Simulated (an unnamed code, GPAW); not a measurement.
**BeH2S2 (model structure): convergence and level of theory in optics**

Settings are changed, step by step, from a base run on BeH2S2 (model structure). The cell was made here by substitution or stacking, whether or not such a phase is known. It was built so: All Mg replaced by Be and O replaced by S in the C2/m structure of MgH2O2. The cell is first relaxed with the unnamed code.

Method: DFT, RPBE, plane-wave PAW (GPAW data sets), scalar-relativistic, RPA, optical limit, in GPAW 26.7.0.

**1. Set-up**

The structure is monoclinic, space group C2/m (No. 12). The conventional cell has a = 5.936 Å, b = 3.427 Å, c = 5.203 Å, α = 90.00°, β = 90.00°, γ = 90.00°. Nearest to S lie 1 H at 1.04 Å and 3 Be at 2.28 Å. Nearest to Be lie 6 S at 2.28 Å. H has 1 S at 1.04 Å nearest. All Mg replaced by Be and O replaced by S in the C2/m structure of MgH2O2. Farther neighbours and most contacts between anions are not listed.

**2. Relaxation**

The structure was built or cut out here, so it is relaxed before any spectrum is computed.

This step: DFT, RPBE, plane-wave PAW, default files, scalar-relativistic, relaxation (unnamed code).

File input.yaml:

```yaml
crystal:
  lattice:
    - [2.96794816, -1.71354567, 0.0]
    - [2.96794816, 1.71354567, 0.0]
    - [0.0, 0.0, 5.20269045]
  atoms:
    - { symbol: S, position: [0.6667, 0.6667, 0.2187] }
    - { symbol: S, position: [0.3333, 0.3333, 0.7813] }
    - { symbol: Be, position: [0.0, 0.0, 0.0] }
    - { symbol: H, position: [0.6384, 0.6384, 0.4161] }
    - { symbol: H, position: [0.3616, 0.3616, 0.5839] }
kpoints:
  mp_grid: { grid: [8, 8, 5] }
scf:
  occupations: { method: fermi_dirac, width: 0.05 }
hamiltonian:
  xc: rpbe
output:
  forces: true
  stress: true
relax:
  f_tol: 0.02
  max_steps: 50
  cell: {}
```

The run is started by

```console
$ dft run input.yaml --threads 1 --pin off --max-ram 4096MiB --backend cpu --events-out ev --progress --plain --runs-dir out
```

Numbers of over 12 decimals in the logs are rounded to 6 here.

The program printed:

```text
Engine: dft, aarch64-unknown-linux-gnu
Pseudopotentials: kind: paw
Pseudopotential: S, paw, valence charge 6, recommended cutoff 420 eV (normal), S.paw
Pseudopotential: Be, paw, valence charge 2, recommended cutoff 420 eV (normal), Be.paw
Pseudopotential: H, paw, valence charge 1, recommended cutoff 420 eV (normal), H.paw
Functional definition: RPBE
  parameter kappa = 0.804
[...]
cell:  # Å, volume = 84.9946 Å³
    - [3.107214, -1.794330, 0.020815]
    - [3.107214, 1.794330, 0.020815]
    - [0.036488, 0, 7.622579]
  atoms:
    - { symbol: S, position: [0.664667, 0.664667, 0.147616] }
    - { symbol: S, position: [0.335333, 0.335333, 0.852384] }
    - { symbol: Be, position: [2.337943093961202e-19, 2.337943093961339e-19, -9.66941648495105e-19] }
    - { symbol: H, position: [0.662285, 0.662285, 0.325521] }
    - { symbol: H, position: [0.337715, 0.337715, 0.674479] }
[key lines of the parts left out:]
SCF converged after 7 iterations
Free energy (F): -1937.979666 eV
Fermi energy:    3.146467 eV
P = ⅓ Tr σ = -0.0006 GPa (-0.006 kbar)
```

Elapsed: 1.7 min, on 1 thread of Arm Neoverse V2, shared host; peak memory 0.39 GiB.

The steps of the relaxation (22 of 25):

| step | energy less that of the first step (eV) | largest force component (eV/Å) | pressure (GPa) | volume (Å³) |
| --- | --- | --- | --- | --- |
| 1 | 0.0000 | 18.1283 | 47.21 | 52.92 |
| 2 | -3.7840 | 5.5680 | 17.69 | 58.63 |
| 3 | -4.5822 | 1.5246 | 5.72 | 62.13 |
| 4 | -4.6658 | 0.6056 | 0.28 | 66.50 |
| 6 | -4.7673 | 0.1660 | 0.53 | 71.84 |
| 7 | -4.7693 | 0.1277 | 0.29 | 72.71 |
| 8 | -4.7708 | 0.0207 | 0.00 | 73.15 |
| 9 | -4.7709 | 0.0160 | -0.02 | 73.27 |
| 10 | -4.7709 | 0.0044 | 0.01 | 73.24 |
| 11* | -4.8105 | 0.0572 | 0.33 | 73.24 |
| 12 | -4.8194 | 0.0372 | 0.20 | 75.24 |
| 14 | -4.8246 | 0.0446 | -0.01 | 77.28 |
| 15 | -4.8279 | 0.0886 | 0.25 | 80.12 |
| 16 | -4.8284 | 0.0335 | 0.04 | 81.56 |
| 17 | -4.8281 | 0.0605 | 0.03 | 82.16 |
| 18 | -4.8285 | 0.0040 | 0.03 | 81.78 |
| 19 | -4.8283 | 0.0141 | -0.01 | 82.25 |
| 20* | -4.8339 | 0.0102 | 0.02 | 82.25 |
| 22 | -4.8339 | 0.0109 | 0.02 | 84.51 |
| 23 | -4.8339 | 0.0004 | 0.00 | 84.61 |
| 24 | -4.8337 | 0.0008 | 0.00 | 84.99 |
| 25* | -4.8347 | 0.0009 | 0.00 | 84.99 |

Relaxation steps marked * repeat the geometry before them on a plane-wave basis chosen anew for their cell, so energy and pressure can jump there. Other such steps can lie between the rows shown. Relaxation step 17 was tried and not accepted.

Forces are held to the 4 operations that the run works with; a distortion that breaks them can't arise in this run.

| cell as run | before | after | change |
| --- | --- | --- | --- |
| a (Å) | 3.427 | 3.588 | +4.7 % |
| b (Å) | 3.427 | 3.588 | +4.7 % |
| c (Å) | 5.203 | 7.623 | +46.5 % |
| α (°) | 90.00 | 89.43 | -0.6 % |
| β (°) | 90.00 | 89.43 | -0.6 % |
| volume (Å³/atom) | 10.58 | 17.00 | +60.6 % |

The atoms that moved most (Å, as changes of fractional coordinates times the final cell):

| atom | dx | dy | dz | length |
| --- | --- | --- | --- | --- |
| H5 | -0.145 | 0.000 | 0.689 | 0.705 |
| H4 | 0.145 | 0.000 | -0.689 | 0.705 |
| S2 | 0.015 | 0.000 | 0.542 | 0.542 |
| S1 | -0.015 | 0.000 | -0.542 | 0.542 |

The relaxed structure:

```cif
data_structure
_symmetry_space_group_name_H-M 'P 1'
_symmetry_Int_Tables_number 1
_cell_length_a 3.5882
_cell_length_b 3.5882
_cell_length_c 7.6227
_cell_angle_alpha 89.430
_cell_angle_beta 89.430
_cell_angle_gamma 60.009
_cell_volume 84.99
loop_
_atom_site_label
_atom_site_type_symbol
_atom_site_fract_x
_atom_site_fract_y
_atom_site_fract_z
_atom_site_occupancy
S1 S 0.66467 0.66467 0.14762 1
S2 S 0.33533 0.33533 0.85238 1
Be3 Be 0.00000 0.00000 0.00000 1
H4 H 0.66228 0.66228 0.32552 1
H5 H 0.33772 0.33772 0.67448 1
```

The relaxation ends with a largest force component of 9.3e-4 eV/Å and a pressure of 0.00 GPa.

**3. Ground state**

The self-consistent density comes first; it also tells whether there is a gap, which decides the occupations and the need for a Drude term.

This step: DFT, RPBE, plane-wave PAW (GPAW data sets), scalar-relativistic, ground state (GPAW 26.7.0).

File gs.py:

```python
from ase import Atoms
from ase.dft.bandgap import bandgap
from gpaw import GPAW, PW, FermiDirac

atoms = Atoms(['S', 'S', 'Be', 'H', 'H'],
              cell=[[3.10721420, -1.79432976, 0.02081517],
                    [3.10721420, 1.79432976, 0.02081517],
                    [0.03648813, 0.00000000, 7.62257862]],
              scaled_positions=[[0.66466727, 0.66466727, 0.14761598],
                                [0.33533273, 0.33533273, 0.85238402],
                                [0.00000000, 0.00000000, 1.00000000],
                                [0.66228474, 0.66228474, 0.32552097],
                                [0.33771526, 0.33771526, 0.67447903]],
              pbc=[True, True, True])
atoms.calc = GPAW(mode=PW(450), xc='RPBE', kpts={'size': (7, 7, 3), 'gamma': True},
                  occupations=FermiDirac(0.05), maxiter=150, txt='gs.txt')
print('energy (eV)', atoms.get_potential_energy())
print('Fermi level (eV)', atoms.calc.get_fermi_level())
print('valence electrons', atoms.calc.get_number_of_electrons())
print('gap (eV)', bandgap(atoms.calc, output=None)[0])
print('direct gap (eV)', bandgap(atoms.calc, direct=True, output=None)[0])
atoms.calc.write('gs.gpw')
```

The run is started by

```console
$ OMP_NUM_THREADS=1 python gs.py
```

The program printed:

```text
__  _  _
 | _ |_)|_||  |
 |__||  | ||/\| - 26.7.0

Versions:
  Python: 3.12.14
  ASE:    3.29.0
  Numpy:  2.5.5
  Scipy:  1.18.1
  Libxc:  7.0.0

Input parameters:
  mode=PW(ecut=450.000000),
  kpts=MonkhorstPack(size=(7, 7, 3), gamma=True),
  maxiter=150,
  occupations=Occupations(name='fermi-dirac', width=0.05, fixmagmom=False),
  xc=XC(name='RPBE')

Diagonalizing LCAO Hamiltonian
Converting LCAO to pw mode

[...]
|         12 |         7.157 |     0.000 |
|         13 |         9.045 |     0.000 |

Gap: 2.503 eV
Transition (v -> c):
  (s=0, k=22, n=7, [0.29, 0.29, 0.00]) -> (s=0, k=0, n=8, [0.00, 0.00, 0.00])
Direct/indirect transitions are different
Direct gap: 2.838 eV
Transition at: (s=0, k=5, n=7, [0.14, 0.00, 0.00])

--- standard output ---
energy (eV) -18.875005
Fermi level (eV) 2.579963
valence electrons 16.0
gap (eV) 2.502640
direct gap (eV) 2.837549
[key lines of the parts left out:]
Converged in 9 steps
Free energy:     -18.875005
dipole moment: (-6.621547, -0.000000, -8.118636)  # |e|*Ang
```

Read-outs, printed or worked out from the files:

```
energy                 : -18.88 eV
Fermi energy           : 2.580 eV
gap on the k-mesh      : 2.503 eV
direct gap on the mesh : 2.838 eV
electrons              : 16
```

There is a gap, 2.50 eV on this mesh (points off the mesh can give less), so no carriers' term is needed.

**4. Bands for the response**

At the fixed density, many empty bands are solved on the mesh of the response, since the spectrum sums over them.

This step: DFT, RPBE, plane-wave PAW (GPAW data sets), scalar-relativistic, bands at fixed density (GPAW 26.7.0).

File nscf.py:

```python
from ase.dft.bandgap import bandgap
from gpaw import GPAW, FermiDirac

calc = GPAW('gs.gpw').fixed_density(kpts={'size': (8, 8, 4), 'gamma': True}, nbands=43, convergence={'bands': 37},
                                    occupations=FermiDirac(0.001), txt='nscf.txt')
print('gap (eV)', bandgap(calc, output=None)[0])
print('direct gap (eV)', bandgap(calc, direct=True, output=None)[0])
print('top band over the Fermi level (eV)', min(calc.get_eigenvalues(kpt=k)[36] for k in range(len(calc.get_ibz_k_points()))) - calc.get_fermi_level())
calc.write('full.gpw', mode='all')
```

The run is started by

```console
$ OMP_NUM_THREADS=1 python nscf.py
```

The program printed:

```text
Diagonalizing LCAO Hamiltonian
Converting LCAO to pw mode
convergence criteria:
- Maximum integral of absolute [eigenst]ate change: 4e-08 eV^2 / valence electron
maximum number of iterations: 150

SCF iterations
|iter     |      energy | eigst |  dens |
|iter:   1||             | +3.48 |       |
|iter:   2||             | +2.15 |       |
|iter:   3||             | +1.12 |       |
[...]
|iter:  12||             | -6.60 |       |
|iter:  13||             | -7.18 |       |
|iter:  14||             | -7.71c|       |
SCF steps: 14
  __  _  _
 | _ |_)|_||  |
 |__||  | ||/\| - 26.7.0

Versions:
  Python: 3.12.14
  ASE:    3.29.0
  Numpy:  2.5.5
  Scipy:  1.18.1
  Libxc:  7.0.0

Input parameters:
  mode=PW(ecut=450.000000),
  convergence={'bands': 37},
  gpts=array([18, 18, 40]),
  kpts=MonkhorstPack(size=(8, 8, 4), gamma=True),
  maxiter=150,
  nbands=43,
  occupations=Occupations(name='fermi-dirac', width=0.001, fixmagmom=False),
  parallel={},
  xc=XC(name='RPBE')

--- standard output ---
gap (eV) 2.483472
direct gap (eV) 2.804386
top band over the Fermi level (eV) 20.727018
```

This step gave:

```
gap on the k-mesh      : 2.483 eV
direct gap on the mesh : 2.804 eV
```

**5. Dielectric function, RPA**

Local fields let the induced charge screen the field inside the cell, which as a rule lowers ε, most along directions where the density is uneven.

This step: DFT, RPBE, plane-wave PAW (GPAW data sets), scalar-relativistic, RPA, optical limit (GPAW 26.7.0).

File df.py:

```python
from gpaw.response.df import DielectricFunction

df = DielectricFunction('full.gpw', frequencies={'type': 'nonlinear', 'domega0': 0.03, 'omega2': 8},
                        ecut=50,
                        eta=0.2,
                        nbands=37,
                        txt='df.txt')
for direction in ['x', 'y', 'z']:
    df.get_dielectric_function(xc='RPA', direction=direction, filename=f'df_{direction}.csv')
```

The run is started by

```console
$ OMP_NUM_THREADS=1 python df.py
```

The program printed:

```text
Using integrator: PointIntegrator
NonLinearFrequencyDescriptor(from 0.000 to 39.119 eV, 432 points)
Nonperiodic BCs:  [False False False]
Using integrator: PointIntegrator
NonLinearFrequencyDescriptor(from 0.000 to 39.119 eV, 432 points)
Nonperiodic BCs:  [False False False]

Calculating chi0 body with:
    Ground state adapter containing:
    Number of spins: 1
    Number of kpoints: 256
    Number of irreducible kpoints: 78
    Number of completely occupied states: 8
    Number of partially occupied states: 8

    Linear response parametrization:
    q_c: [0.0, 0.0, 0.0]
[...]
Calculating chi0 optical extensions with:
    Ground state adapter containing:
    Number of spins: 1
    Number of kpoints: 256
    Number of irreducible kpoints: 78
    Number of completely occupied states: 8
    Number of partially occupied states: 8

    Linear response parametrization:
    Number of frequency points: 432
    Planewave cutoff: 50.0
    Number of bands: 37
    Number of planewaves: 69
    Broadening (eta): 0.2
Integrating chi0 head and wings.

Symmetries of q_c:
    Direct symmetries (Uq -> q): 4
    Indirect symmetries (TUq -> q): 0
In total 4 allowed symmetries.

78 groups of equivalent kpoints. 69.53125% reduction.

Integral kind: spectral function wings
```

Numbers from this step:

```
electronic dielectric constant ε∞, mean over x, y and z (by symmetry where fewer were run) : 3.363
centre of weight of the strongest loss peak in the window                                  : 16.93 eV
```

The Im ε has structure finer than the step of the table below, so its rows give means over 0.5 eV, whole bins alone (the curve runs from 0 to 20.7 eV). Peaks (eV: height): E ∥ x or y 4.47: 3.17, 6.44: 7.92, 7.67: 5.47; E ∥ z 7.67: 1.63, 8.77: 2.32, 13.25: 3.03.

Sum at mesh points, not converged in k; values under the direct gap are tails of Lorentzian lines. Im ε against photon energy; means over each step:

| photon energy (eV) | E ∥ x or y | E ∥ z |
| --- | --- | --- |
| 0.5 | 0.0156 | 0.00392 |
| 1.0 | 0.0337 | 0.00815 |
| 1.5 | 0.0587 | 0.0131 |
| 2.0 | 0.104 | 0.0194 |
| 2.5 | 0.261 | 0.0289 |
| 3.0 | 0.737 | 0.0481 |
| 3.5 | 1.11 | 0.126 |
| 4.0 | 1.39 | 0.286 |
| 4.5 | 2.65 | 0.397 |
| 5.0 | 1.57 | 0.450 |
| 5.5 | 2.47 | 0.606 |
| 6.0 | 4.33 | 0.721 |
| 6.5 | 6.95 | 1.01 |
| 7.0 | 4.52 | 1.31 |
| 7.5 | 4.95 | 1.59 |
| 8.0 | 4.17 | 1.40 |
| 8.5 | 2.65 | 1.81 |
| 9.0 | 2.29 | 2.26 |
| 9.5 | 1.99 | 2.08 |
| 10.0 | 1.94 | 1.90 |
| 10.5 | 1.86 | 2.38 |
| 11.0 | 1.75 | 2.55 |
| 11.5 | 1.61 | 2.60 |
| 12.0 | 1.39 | 2.63 |
| 12.5 | 1.19 | 2.77 |
| 13.0 | 1.15 | 2.85 |
| 13.5 | 1.18 | 2.98 |
| 14.0 | 1.14 | 2.55 |
| 14.5 | 1.15 | 2.08 |
| 15.0 | 1.04 | 1.76 |
| 15.5 | 0.666 | 1.53 |
| 16.0 | 0.581 | 1.16 |
| 16.5 | 0.545 | 1.18 |
| 17.0 | 0.489 | 0.872 |
| 17.5 | 0.420 | 0.680 |
| 18.0 | 0.397 | 0.648 |
| 18.5 | 0.408 | 0.597 |
| 19.0 | 0.376 | 0.545 |
| 19.5 | 0.367 | 0.513 |
| 20.0 | 0.351 | 0.455 |

**6. Broadening, 0.5 eV**

The broadening is typed; it stands in for lifetimes and for the finite mesh, and it sets peak heights.

File df.py:

```python
from gpaw.response.df import DielectricFunction

df = DielectricFunction('full.gpw', frequencies={'type': 'nonlinear', 'domega0': 0.03, 'omega2': 8},
                        ecut=50,
                        eta=0.5,
                        nbands=37,
                        txt='df.txt')
for direction in ['x']:
    df.get_dielectric_function(xc='RPA', direction=direction, filename=f'df_{direction}.csv')
```

The run is started by

```console
$ OMP_NUM_THREADS=1 python df.py
```

The program printed:

```text
Using integrator: PointIntegrator
NonLinearFrequencyDescriptor(from 0.000 to 39.119 eV, 432 points)
Nonperiodic BCs:  [False False False]
Using integrator: PointIntegrator
NonLinearFrequencyDescriptor(from 0.000 to 39.119 eV, 432 points)
Nonperiodic BCs:  [False False False]

Calculating chi0 body with:
    Ground state adapter containing:
    Number of spins: 1
    Number of kpoints: 256
    Number of irreducible kpoints: 78
    Number of completely occupied states: 8
    Number of partially occupied states: 8

    Linear response parametrization:
    q_c: [0.0, 0.0, 0.0]
[...]
Calculating chi0 optical extensions with:
    Ground state adapter containing:
    Number of spins: 1
    Number of kpoints: 256
    Number of irreducible kpoints: 78
    Number of completely occupied states: 8
    Number of partially occupied states: 8

    Linear response parametrization:
    Number of frequency points: 432
    Planewave cutoff: 50.0
    Number of bands: 37
    Number of planewaves: 69
    Broadening (eta): 0.5
Integrating chi0 head and wings.

Symmetries of q_c:
    Direct symmetries (Uq -> q): 4
    Indirect symmetries (TUq -> q): 0
In total 4 allowed symmetries.

78 groups of equivalent kpoints. 69.53125% reduction.

Integral kind: spectral function wings
```

Numbers from this step:

```
electronic dielectric constant ε∞ along x : 3.754
```

The Im ε has structure finer than the step of the table below, so its rows give means over 0.5 eV, whole bins alone (the curve runs from 0 to 20.7 eV). Peaks (eV: height): base run 4.47: 3.17, 6.44: 7.92, 7.67: 5.47; broadening, 0.5 eV 6.49: 5.20.

The runs together. The Im ε by photon energy; means over each step:

| photon energy (eV) | base run | broadening, 0.5 eV |
| --- | --- | --- |
| 0.5 | 0.0156 | 0.0381 |
| 1.0 | 0.0337 | 0.0820 |
| 1.5 | 0.0587 | 0.141 |
| 2.0 | 0.104 | 0.238 |
| 2.5 | 0.261 | 0.435 |
| 3.0 | 0.737 | 0.781 |
| 3.5 | 1.11 | 1.13 |
| 4.0 | 1.39 | 1.56 |
| 4.5 | 2.65 | 2.07 |
| 5.0 | 1.57 | 2.07 |
| 5.5 | 2.47 | 2.72 |
| 6.0 | 4.33 | 4.03 |
| 6.5 | 6.95 | 5.07 |
| 7.0 | 4.52 | 4.49 |
| 7.5 | 4.95 | 4.27 |
| 8.0 | 4.17 | 3.72 |
| 8.5 | 2.65 | 2.84 |
| 9.0 | 2.29 | 2.36 |
| 9.5 | 1.99 | 2.09 |
| 10.0 | 1.94 | 1.94 |
| 10.5 | 1.86 | 1.84 |
| 11.0 | 1.75 | 1.72 |
| 11.5 | 1.61 | 1.57 |
| 12.0 | 1.39 | 1.41 |
| 12.5 | 1.19 | 1.25 |
| 13.0 | 1.15 | 1.19 |
| 13.5 | 1.18 | 1.16 |
| 14.0 | 1.14 | 1.12 |
| 14.5 | 1.15 | 1.08 |
| 15.0 | 1.04 | 0.958 |
| 15.5 | 0.666 | 0.752 |
| 16.0 | 0.581 | 0.636 |
| 16.5 | 0.545 | 0.575 |
| 17.0 | 0.489 | 0.517 |
| 17.5 | 0.420 | 0.463 |
| 18.0 | 0.397 | 0.433 |
| 18.5 | 0.408 | 0.421 |
| 19.0 | 0.376 | 0.400 |
| 19.5 | 0.367 | 0.386 |
| 20.0 | 0.351 | 0.378 |

ε∞ along x goes from 3.77 to 3.75.

[end of part 1 of 2]

[Machine, clock and banner lines and Python warnings are left out of the logs.]

[Logs are printed without paths, hosts, clocks, repeated set-up lines and the standing remarks that a program may print on its own settings, such as how far it seeks lower states.]

[Hosts, paths, dates, database ids (printed as entryN), source tags and the programs' standing remarks are cut or masked in the printed files.]
